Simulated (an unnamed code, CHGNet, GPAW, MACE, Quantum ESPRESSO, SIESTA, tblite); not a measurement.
# GPAW on amorphous Hg20Zn15S35 (70 atoms): settings against a plane-wave reference

Wanted: GPAW inputs and outputs for amorphous Hg20Zn15S35 (70 atoms), checked against a plane-wave reference.

Program: GPAW 26.7.0. Level of theory: the method is named at each step. Results are calculated unless marked as measured.

## (1) Starting point

The cell holds 70 atoms: 20 Hg, 15 Zn and 35 S. Cell: a = 11.824 Å, b = 11.824 Å, c = 11.824 Å, α = 90.0°, β = 90.0°, γ = 90.0°. 70 atoms (20 Hg, 15 Zn, 35 S) placed at random at 6.14 g/cm³, melted at 2500 K for 10 ps at fixed volume with the Stillinger-Weber II-VI potential (Zhou et al., Phys. Rev. B 88, 085309 (2013)). Quenched from 2500 K to 700 K at 500 K/ps and fixed volume, held 5 ps, then minimised at fixed cell. Then every atom was moved at random, 0.03 Å r.m.s. a Cartesian component.

The yardstick, on the same geometry:

| Quantity | Value |
| --- | --- |
| method | Kohn-Sham DFT, PBE, PAW, plane waves (unnamed code); cutoff 420 eV, Γ point, fermi-dirac smearing of 0.05 eV; PAW set soft_2 |
| r.m.s. force component | 0.4099 eV/Å |
| longest force | 1.42 eV/Å |
| pressure | -2.001 GPa |
| SCF cycles | 13 |
| time | 37 s on 4 threads of Arm Neoverse V1, shared host |
| CPU time | 2.2 min |

## (2) PBE, LCAO dzp, h 0.2 Å

Method: Kohn-Sham DFT, PBE, PAW, atomic orbitals (dzp).

run.py

```python
import numpy as np
from ase.io import read
from gpaw import GPAW, FermiDirac

atoms = read("structure.xyz")
atoms.calc = GPAW(
    mode="lcao",
    basis="dzp",
    h=0.2,
    xc="PBE",
    kpts={"size": (1, 1, 1), "gamma": True},
    occupations=FermiDirac(0.05),
    maxiter=200,
    symmetry={"point_group": False},
    txt="gpaw.txt",
)
energy = atoms.get_potential_energy(force_consistent=True)
forces = atoms.get_forces()
print(f"energy {energy:.6f} eV")
print("forces (eV/A)")
for i, (a, f) in enumerate(zip(atoms, forces)):
    print(f"{i:4d} {a.symbol:2s} {f[0]:10.5f} {f[1]:10.5f} {f[2]:10.5f}")
print(f"Fermi level {atoms.calc.get_fermi_level():.4f} eV")
for k in range(len(atoms.calc.get_ibz_k_points())):
    for s in range(atoms.calc.get_number_of_spins()):
        e = atoms.calc.get_eigenvalues(kpt=k, spin=s)
        n = np.searchsorted(e, atoms.calc.get_fermi_level())
        print(f"k {k} spin {s} levels about the Fermi level:", np.round(e[max(n - 6, 0):n], 4).tolist(), "|", np.round(e[n:n + 6], 4).tolist())
```

structure.xyz

```xyz
70
Lattice="11.82420 0.00000 0.00000 0.00000 11.82420 0.00000 0.00000 0.00000 11.82420" Properties=species:S:1:pos:R:3 pbc="T T T"
Hg 8.89180 3.91866 2.40126
Hg 2.74783 8.44709 2.92282
Hg 0.18280 1.20571 8.41576
Hg 0.98141 0.57300 5.10794
Hg 2.95972 5.82543 10.51786
Hg 4.76645 8.87477 0.20633
Hg 3.33064 0.26593 10.69475
Hg 3.00193 10.15155 8.07841
Hg 6.13286 6.89398 9.78074
Hg 3.10090 3.61620 1.18656
Hg 9.23174 10.21292 5.73710
Hg 4.70863 6.90261 6.15249
Hg 6.50059 0.37424 10.50746
Hg 3.25946 0.52417 2.53546
Hg 6.03720 4.69054 0.77555
Hg 6.32938 9.97040 8.04412
Hg 6.13641 9.80853 4.13268
Hg 7.90980 1.45781 5.51611
Hg 6.30927 3.71812 8.25897
Hg 9.83253 11.06390 10.16255
Zn 8.15621 6.32547 4.98496
Zn 0.75509 9.50618 11.41414
Zn 5.18503 3.49133 4.50443
Zn 0.04671 6.50899 8.31017
Zn 2.52801 4.03938 7.48283
Zn 8.19914 8.12122 1.74431
Zn 8.88163 7.58877 7.73102
Zn 2.01047 4.86176 3.91570
Zn 10.91929 4.97775 5.71133
Zn 0.07709 1.75779 1.02823
Zn 9.95326 3.65521 9.68118
Zn 8.59418 11.70726 1.48701
Zn 11.34343 5.94958 0.45322
Zn 0.24015 8.40393 5.20832
Zn 4.12511 0.54983 6.57863
S 0.75001 3.86864 9.19308
S 9.55726 9.60125 3.14382
S 7.02984 8.16721 6.03862
S 5.30516 2.34947 2.36839
S 0.67457 7.13330 10.57474
S 7.13874 0.22762 3.51214
S 11.09122 11.27650 0.81575
S 1.21576 2.43661 3.20731
S 0.71264 10.32040 3.52267
S 10.51491 6.83261 4.11340
S 4.37188 5.36783 8.18849
S 4.35509 5.59344 3.95732
S 2.70325 10.36923 0.79707
S 3.92753 10.95370 4.64431
S 9.16340 6.94057 11.73032
S 7.26183 6.08249 2.72169
S 9.64713 5.30824 7.66078
S 3.28937 2.55474 5.67278
S 7.75112 2.01082 0.39516
S 10.51266 3.63405 0.24523
S 10.40269 0.73168 6.41014
[... 10 atom lines left out ...]
S 1.93976 2.17305 11.30464
S 9.03676 1.45899 9.11681
S 8.20410 9.04078 9.61556
S 6.38838 0.85453 7.68136
```

Command:

```
> OMP_NUM_THREADS=1 python run.py > output.txt
```

Log:

```text
energy -150.654600 eV
forces (eV/A)
   0 Hg    0.37967    0.18330    0.05798
   1 Hg   -0.63950    0.10264    0.26874
   2 Hg    0.08883    0.32047    0.39810
   3 Hg   -0.34441   -0.30998   -0.19840
   4 Hg   -0.20979    0.26325   -0.14737
   5 Hg    0.46386   -0.15272   -0.04129
   6 Hg    1.02230   -0.52844   -0.78453
   7 Hg    0.33602    0.09875    0.02916
   8 Hg    0.44378    0.46615    0.49751
   9 Hg    0.38335   -0.11266    0.31669
  10 Hg    0.68060    0.11390   -0.36748
  11 Hg   -0.39814    0.07643   -0.31342
  12 Hg   -0.40922    0.30475    0.27716
  13 Hg    0.23631    0.46016    0.28659
  14 Hg    0.41219   -0.26052   -0.25705
  15 Hg   -0.23997    0.39010    0.50972
  16 Hg    0.29778    0.06351   -0.01297
  17 Hg    0.28914    0.53639    0.20340
  18 Hg    0.87509   -0.36940    0.08339
  19 Hg    0.00600    0.05402    0.25423
  20 Zn    0.26691   -0.42145   -0.55587
  21 Zn   -0.02097    0.34768   -0.21082
  22 Zn    0.33813    0.15935    0.04286
  23 Zn   -0.56810   -0.10882   -0.21707
[...]
62 S    -0.17907   -0.46607   -0.35990
  63 S     0.23471    0.41282    0.08020
  64 S     0.04490   -0.01882    0.63600
  65 S    -0.25681    0.20491   -0.44969
  66 S    -0.65753    0.66527   -0.08466
  67 S     0.37335    0.26220    0.48432
  68 S    -0.04562   -0.81615   -0.71335
  69 S    -1.10928    0.05775   -0.32199
Fermi level 4.1010 eV
k 0 spin 0 levels about the Fermi level: [3.9036, 3.9143, 3.9859, 4.0237, 4.054, 4.1] | [4.236, 4.3006, 4.3127, 4.4796, 4.6513, 4.7963]
```

gpaw.txt:

```text
Input parameters:
  mode=LCAO(),
  basis={'default': 'dzp'},
  h=0.2,
  kpts=MonkhorstPack(size=(1, 1, 1), gamma=True),
  maxiter=200,
  occupations=Occupations(name='fermi-dirac', width=0.05, fixmagmom=False),
  symmetry=Symmetry(point_group=False),
  xc=XC(name='PBE')
Unit cell  # Å
| periodic |         x |         y |         z |   lengths |    angles |
|----------|-----------|-----------|-----------|-----------|-----------|
|      yes | 11.824200 |  0.000000 |  0.000000 | 11.824200 | 90.000000 |
|      yes |  0.000000 | 11.824200 |  0.000000 | 11.824200 | 90.000000 |
|      yes |  0.000000 |  0.000000 | 11.824200 | 11.824200 | 90.000000 |
Number of symmetries: 1
Symmetry operations  # r_c * U_cc + t_c -> r_c
|   | kind |            matrix            |
|---|------|------------------------------|
| 0 |  E   |  1, 0, 0,  0, 1, 0,  0, 0, 1 |
BZ-sampling:
  Number of BZ points: 1
  Number of IBZ points: 1
  Monkhorst-Pack size: [1, 1, 1]
  Monkhorst-Pack shift: [0, 0, 0]
[... lines left out ...]
  Fermi-Dirac:
[... lines left out ...]
xc functional:
  name: PBE with 2 nearest neighbor stencil
interpolation: tri-quintic # 5. degree polynomial
convergence criteria:
- Maximum [total energy] change in last 3 cyles: 0.0005 eV / valence electron
- Maximum integral of absolute [dens]ity change: 0.0001 electrons / valence electron
- Maximum integral of absolute [eigenst]ate change: 4e-08 eV^2 / valence electron
maximum number of iterations: 200
SCF iterations
|iter     |      energy | eigst |  dens |
|---------|-------------|-------|-------|
|iter:   1| -168.247116 |      c|       |
|iter:   2| -161.696430 |      c| -1.27 |
|iter:   3| -156.395347 |      c| -1.32 |
|iter:   4| -152.454997 |      c| -1.49 |
|iter:   5| -152.355061 |      c| -1.64 |
|iter:   6| -152.609650c|      c| -1.74 |
|iter:   7| -151.158335 |      c| -1.83 |
|iter:   8| -150.906241 |      c| -2.05 |
|iter:   9| -150.589487 |      c| -2.17 |
|iter:  10| -150.571376c|      c| -2.53 |
|iter:  11| -150.524582c|      c| -2.63 |
[...]
|iter:  16| -150.517708c|      c| -3.68 |
|iter:  17| -150.517958c|      c| -3.76 |
|iter:  18| -150.517974c|      c| -4.04c|
Converged in 18 steps
Energy contributions relative to reference atoms: (reference = -11776052.170758)
Energy contributions:
  Kinetic:         393.296852
  Coulomb:        -333.527699
  Zero:              3.853784
  External:          0.000000
  Xc:             -214.004285
  Entropy:          -0.273252
  Spinorbit:         0.000000
  ----------------------------
  Free energy:    -150.654600
  Extrapolated:   -150.517974
dipole moment: (-115.253028, -95.858004, -69.890877)  # |e|*Ang
Fermi level: 4.101
Eigenvalues  # (at kpt = [0.000, 0.000, 0.000])
| band index |      eig [eV] | occ [0-2] |
|------------|---------------|-----------|
|          0 |       -59.131 |     2.000 |
|        ... |               |           |
|        368 |         3.775 |     1.997 |
|        369 |         3.856 |     1.985 |
[...]
|        383 |         4.968 |     0.000 |
|        ... |               |           |
|        453 |        10.459 |     0.000 |
Gap: 0.136 eV
Transition (v -> c):
  (s=0, k=0, n=375, [0.00, 0.00, 0.00]) -> (s=0, k=0, n=376, [0.00, 0.00, 0.00])
No difference between direct/indirect transitions
```

Banners, paths, timers and routine set-up lines are dropped from the logs unmarked, and long logs keep their key lines alone; longer cuts are marked.

Compared with the plane-wave run:

- r.m.s. force component: 0.4114 eV/Å
- r.m.s. difference of force components: 56.6 meV/Å
- longest difference of force vectors: 251.1 meV/Å
- force difference over r.m.s. force: 13.81 %
- slope of forces against the reference's: 0.9941
- correlation of force components: 0.9905

Length of the force difference by element (eV/Å):

```csv
element,atoms,mean,most
Hg,20,0.096,0.25
S,35,0.10,0.21
Zn,15,0.040,0.081
```

A closer look about S53, which bears the longest force: 11 atoms, nearest first, numbered in the order of the input, with positions taken from that point.

| atom | x | y | z | distance (Å) | bonds | Fx | Fy | Fz (eV/Å) |
| --- | --- | --- | --- | --- | --- | --- | --- | --- |
| S53 | 0.00 | 0.00 | 0.00 | 0.00 | 4 | 0.04 | -0.37 | 1.35 |
| Zn35 | 0.84 | -2.00 | 0.91 | 2.35 | 3 | 0.98 | 0.38 | -0.26 |
| Zn23 | 1.90 | 0.94 | -1.17 | 2.42 | 4 | 0.34 | 0.16 | 0.04 |
| Zn25 | -0.76 | 1.48 | 1.81 | 2.46 | 4 | -0.23 | -0.35 | -0.33 |
| Hg4 | -2.31 | -1.98 | -0.56 | 3.09 | 4 | -0.34 | -0.31 | -0.20 |
| Zn28 | -1.28 | 2.31 | -1.76 | 3.17 | 4 | 0.14 | 0.30 | -0.09 |
| S43 | -2.07 | -0.12 | -2.47 | 3.22 | 5 | -0.25 | 0.18 | -1.01 |
| S49 | 0.64 | -3.43 | -1.03 | 3.63 | 3 | -0.46 | -0.04 | 0.26 |
| S62 | -1.90 | 3.06 | 0.52 | 3.64 | 4 | -0.59 | -0.07 | -0.27 |
| S47 | 1.07 | 3.04 | -1.72 | 3.65 | 3 | -0.73 | -0.16 | 0.07 |
| Hg14 | -0.03 | -2.03 | -3.14 | 3.74 | 4 | 0.24 | 0.46 | 0.29 |

Atoms are counted from 1 here, from 0 in the log.

Forces lie 14 % from the reference's.

## (3) PBE, LCAO sz(dzp), h 0.2 Å

Method: Kohn-Sham DFT, PBE, PAW, atomic orbitals (sz(dzp)).

Changes to run.py since step 2:

```diff
@@ -7,3 +7,3 @@
     mode="lcao",
-    basis="dzp",
+    basis="sz(dzp)",
     h=0.2,
```

structure.xyz is that of step 2.

Log:

```text
energy -119.323188 eV
forces (eV/A)
   0 Hg    0.26955    0.08576   -0.09791
   1 Hg   -0.39069    0.05803    0.30474
   2 Hg    0.31813    0.42920    0.50321
   3 Hg   -0.19274   -0.14048   -0.00330
   4 Hg   -0.18075    0.03484   -0.32349
   5 Hg    0.58007   -0.24844   -0.30166
[...]
67 S     0.13633    0.25206    0.41708
  68 S     0.09305   -0.83825   -0.44911
  69 S    -1.05326    0.21136   -0.24459
Fermi level 4.2926 eV
k 0 spin 0 levels about the Fermi level: [4.0965, 4.1104, 4.176, 4.224, 4.2488, 4.2839] | [4.428, 4.4917, 4.5029, 4.7219, 4.8606, 5.0018]
```

gpaw.txt:

```text
Input parameters:
  mode=LCAO(),
  basis={'default': 'sz(dzp)'},
  h=0.2,
  kpts=MonkhorstPack(size=(1, 1, 1), gamma=True),
  maxiter=200,
  occupations=Occupations(name='fermi-dirac', width=0.05, fixmagmom=False),
[... lines left out ...]
  Fermi-Dirac:
[... lines left out ...]
convergence criteria:
- Maximum [total energy] change in last 3 cyles: 0.0005 eV / valence electron
[... lines left out ...]
Converged in 19 steps
[... lines left out ...]
  Free energy:    -119.323188
[... lines left out ...]
Fermi level: 4.293
[... lines left out ...]
|        ... |               |           |
|        453 |        11.520 |     0.000 |
Gap: 0.144 eV
Transition (v -> c):
  (s=0, k=0, n=375, [0.00, 0.00, 0.00]) -> (s=0, k=0, n=376, [0.00, 0.00, 0.00])
No difference between direct/indirect transitions
```

Against the reference:

```
r.m.s. force component                  : 0.4362 eV/Å
r.m.s. difference of force components   : 220.2 meV/Å
longest difference of force vectors     : 1032 meV/Å
force difference over r.m.s. force      : 53.72 %
slope of forces against the reference's : 0.9219
correlation of force components         : 0.8663
```

This is a coarse setting, run to see what it loses.

Against the first run (14 %), the force difference from the reference is 54 %, with 515 basis functions against 1310: the smaller basis costs accuracy.

## (4) PBE, LCAO dzp, h 0.15 Å

Method: Kohn-Sham DFT, PBE, PAW, atomic orbitals (dzp).

Changes to run.py since step 3:

```diff
@@ -7,4 +7,4 @@
     mode="lcao",
-    basis="sz(dzp)",
-    h=0.2,
+    basis="dzp",
+    h=0.15,
     xc="PBE",
```

structure.xyz is that of step 3.

Log:

```text
energy -152.388050 eV
forces (eV/A)
   0 Hg    0.38208    0.17829    0.05828
   1 Hg   -0.64482    0.09912    0.26921
   2 Hg    0.08462    0.32457    0.40361
   3 Hg   -0.34678   -0.31064   -0.20071
   4 Hg   -0.20902    0.26719   -0.14894
   5 Hg    0.46164   -0.15062   -0.03787
   6 Hg    1.01715   -0.53260   -0.78413
   7 Hg    0.33799    0.09894    0.02700
   8 Hg    0.44815    0.46494    0.50155
   9 Hg    0.38345   -0.11696    0.31817
  10 Hg    0.67888    0.11282   -0.36281
  11 Hg   -0.40046    0.07783   -0.31660
  12 Hg   -0.41058    0.29951    0.27184
  13 Hg    0.23781    0.46025    0.28052
  14 Hg    0.41955   -0.26376   -0.26153
  15 Hg   -0.23255    0.39526    0.50681
  16 Hg    0.30157    0.06546   -0.01584
  17 Hg    0.29282    0.53428    0.20228
  18 Hg    0.87502   -0.37319    0.08148
  19 Hg    0.00212    0.05843    0.25878
  20 Zn    0.26725   -0.41781   -0.55326
  21 Zn   -0.02473    0.34871   -0.21360
  22 Zn    0.34070    0.15985    0.03834
  23 Zn   -0.56814   -0.11035   -0.21674
[...]
62 S    -0.17748   -0.48895   -0.38876
  63 S     0.26528    0.37409    0.07468
  64 S     0.04810    0.00743    0.62670
  65 S    -0.18854    0.20173   -0.44396
  66 S    -0.68210    0.65695   -0.10943
  67 S     0.40996    0.28423    0.49076
  68 S    -0.06789   -0.78124   -0.68013
  69 S    -1.17067    0.03062   -0.34487
Fermi level 4.1007 eV
k 0 spin 0 levels about the Fermi level: [3.9033, 3.914, 3.9856, 4.0235, 4.0538, 4.0997] | [4.2357, 4.3003, 4.3124, 4.4794, 4.651, 4.796]
```

gpaw.txt:

```text
Input parameters:
  mode=LCAO(),
  basis={'default': 'dzp'},
  h=0.15,
  kpts=MonkhorstPack(size=(1, 1, 1), gamma=True),
  maxiter=200,
  occupations=Occupations(name='fermi-dirac', width=0.05, fixmagmom=False),
  symmetry=Symmetry(point_group=False),
  xc=XC(name='PBE')
Unit cell  # Å
| periodic |         x |         y |         z |   lengths |    angles |
[... lines left out ...]
  Fermi-Dirac:
[... lines left out ...]
convergence criteria:
- Maximum [total energy] change in last 3 cyles: 0.0005 eV / valence electron
[... lines left out ...]
Converged in 18 steps
[... lines left out ...]
  Free energy:    -152.388050
  Extrapolated:   -152.251416
dipole moment: (-115.019872, -95.771749, -69.611407)  # |e|*Ang
Fermi level: 4.101
Eigenvalues  # (at kpt = [0.000, 0.000, 0.000])
| band index |      eig [eV] | occ [0-2] |
|------------|---------------|-----------|
|          0 |       -59.131 |     2.000 |
|        ... |               |           |
|        368 |         3.775 |     1.997 |
|        369 |         3.855 |     1.985 |
[...]
|        383 |         4.967 |     0.000 |
|        ... |               |           |
|        453 |        10.459 |     0.000 |
Gap: 0.136 eV
Transition (v -> c):
  (s=0, k=0, n=375, [0.00, 0.00, 0.00]) -> (s=0, k=0, n=376, [0.00, 0.00, 0.00])
No difference between direct/indirect transitions
```

Numbers from this run, and their distance from the reference:

```yaml
r_m_s_force_component: 0.4131 eV/Å
r_m_s_difference_of_force_components: 55.38 meV/Å
longest_difference_of_force_vectors: 248.9 meV/Å
force_difference_over_r_m_s_force: 13.51 %
slope_of_forces_against_the_reference_s: 0.9986
correlation_of_force_components: 0.991
energy_less_the_same_level_run_s: -24.76 meV/atom
r_m_s_force_difference_from_the_same_level_run: 19.99 meV/Å
```

Against the first run (14 %), the force difference from the reference is 14 %.

## (5) The ladder

Differences are against the plane-wave reference, forces as r.m.s. over components; share is that over the reference's r.m.s. force, slope the least-squares factor from reference forces to these. Total energies of different programs have different zeros and aren't compared.

| run | Δ force, r.m.s. (meV/Å) | share (%) | slope | cores | CPU time | memory (GiB) |
| --- | --- | --- | --- | --- | --- | --- |
| reference | - | - | - | 4 | 2.2 min | 2.4 |
| GPAW PBE, LCAO dzp, h 0.2 Å | 56.6 | 13.8 | 0.994 | 1 | - | - |
| GPAW PBE, LCAO sz(dzp), h 0.2 Å (coarse) | 220 | 53.7 | 0.922 | 1 | - | - |
| GPAW PBE, LCAO dzp, h 0.15 Å | 55.4 | 13.5 | 0.999 | 1 | - | - |

Rows marked coarse were listed beforehand as settings not expected to be converged; some can still land near the reference.

CPU time is summed over cores on a shared host, where runs went side by side, so it is rough. Memory under MPI is the largest rank's times the ranks.

Within one program, basis, potentials and functional, energies share a zero. Each run against its twin at the usual cutoff or grid and solver:

```csv
run,twin,Δ energy (meV/atom),"Δ force, r.m.s. (meV/Å)"
"GPAW PBE, LCAO dzp, h 0.15 Å","LCAO dzp, h 0.2 Å",-24.8,20.0
```

A second geometry, displaced anew (every atom was moved at random, 0.06 Å r.m.s. a Cartesian component), gives an energy difference that all programs can be tested on. The reference puts it at 13.73 meV/atom.

```
                            run  energy less the first geometry's (meV/atom)  error (meV/atom)  force share at the second geometry (%)
    GPAW PBE, LCAO dzp, h 0.2 Å                                        13.84             0.109                                    14.3
GPAW PBE, LCAO sz(dzp), h 0.2 Å                                        16.37              2.64                                    58.4
   GPAW PBE, LCAO dzp, h 0.15 Å                                        13.82            0.0934                                    13.6
```

## (6) Summary of results

```yaml
nearest_in_forces: a tie at 14 % of 2 runs: GPAW PBE, LCAO dzp, h 0.2 Å; GPAW PBE, LCAO dzp, h 0.15 Å
```

What this shows: The PBE runs in local orbitals, coarse settings apart, differ by 14 % in each run; basis, grid and potentials can all enter. Runs with settings chosen to be coarse differ by 54 % (GPAW PBE, LCAO sz(dzp), h 0.2 Å), their programs' other errors included. The energy difference between the two geometries, 13.7 meV/atom in the reference, is met best by GPAW PBE, LCAO dzp, h 0.15 Å (+0.0934) and worst by GPAW PBE, LCAO sz(dzp), h 0.2 Å (coarse) (+2.64). The potentials hold different valence shells: 790 electrons in the reference, 750 in GPAW; this bears on differences. The quench rate of 500 K/ps is many orders above laboratory rates, so the cell is likely richer in defects and strain than a real sample. The network of bonds at the start is that of the classical potential that made the cell, and needn't be the one that DFT or experiment would give. The reference's pressure of -2.0 GPa belongs to a cell and atoms that aren't relaxed at this level. The electronic-structure runs sample only Γ, in a cell whose shortest periodic width is 12 Å, which is coarse for a cell with partly filled levels. Spin–orbit coupling is left out, which matters for the levels of the heavy elements.

[Also dropped from logs without a mark: logging warnings of Python, and SIESTA's first energy breakdown and zero terms.]

[Logs are printed without paths, hosts, clocks, repeated set-up lines and the standing remarks that a program may print on its own settings, such as how far it seeks lower states.]

[Hosts, paths, dates, database ids (printed as entryN), source tags and the programs' standing remarks are cut or masked in the printed files.]

[This study's Quantum ESPRESSO runs used version 7.5.]
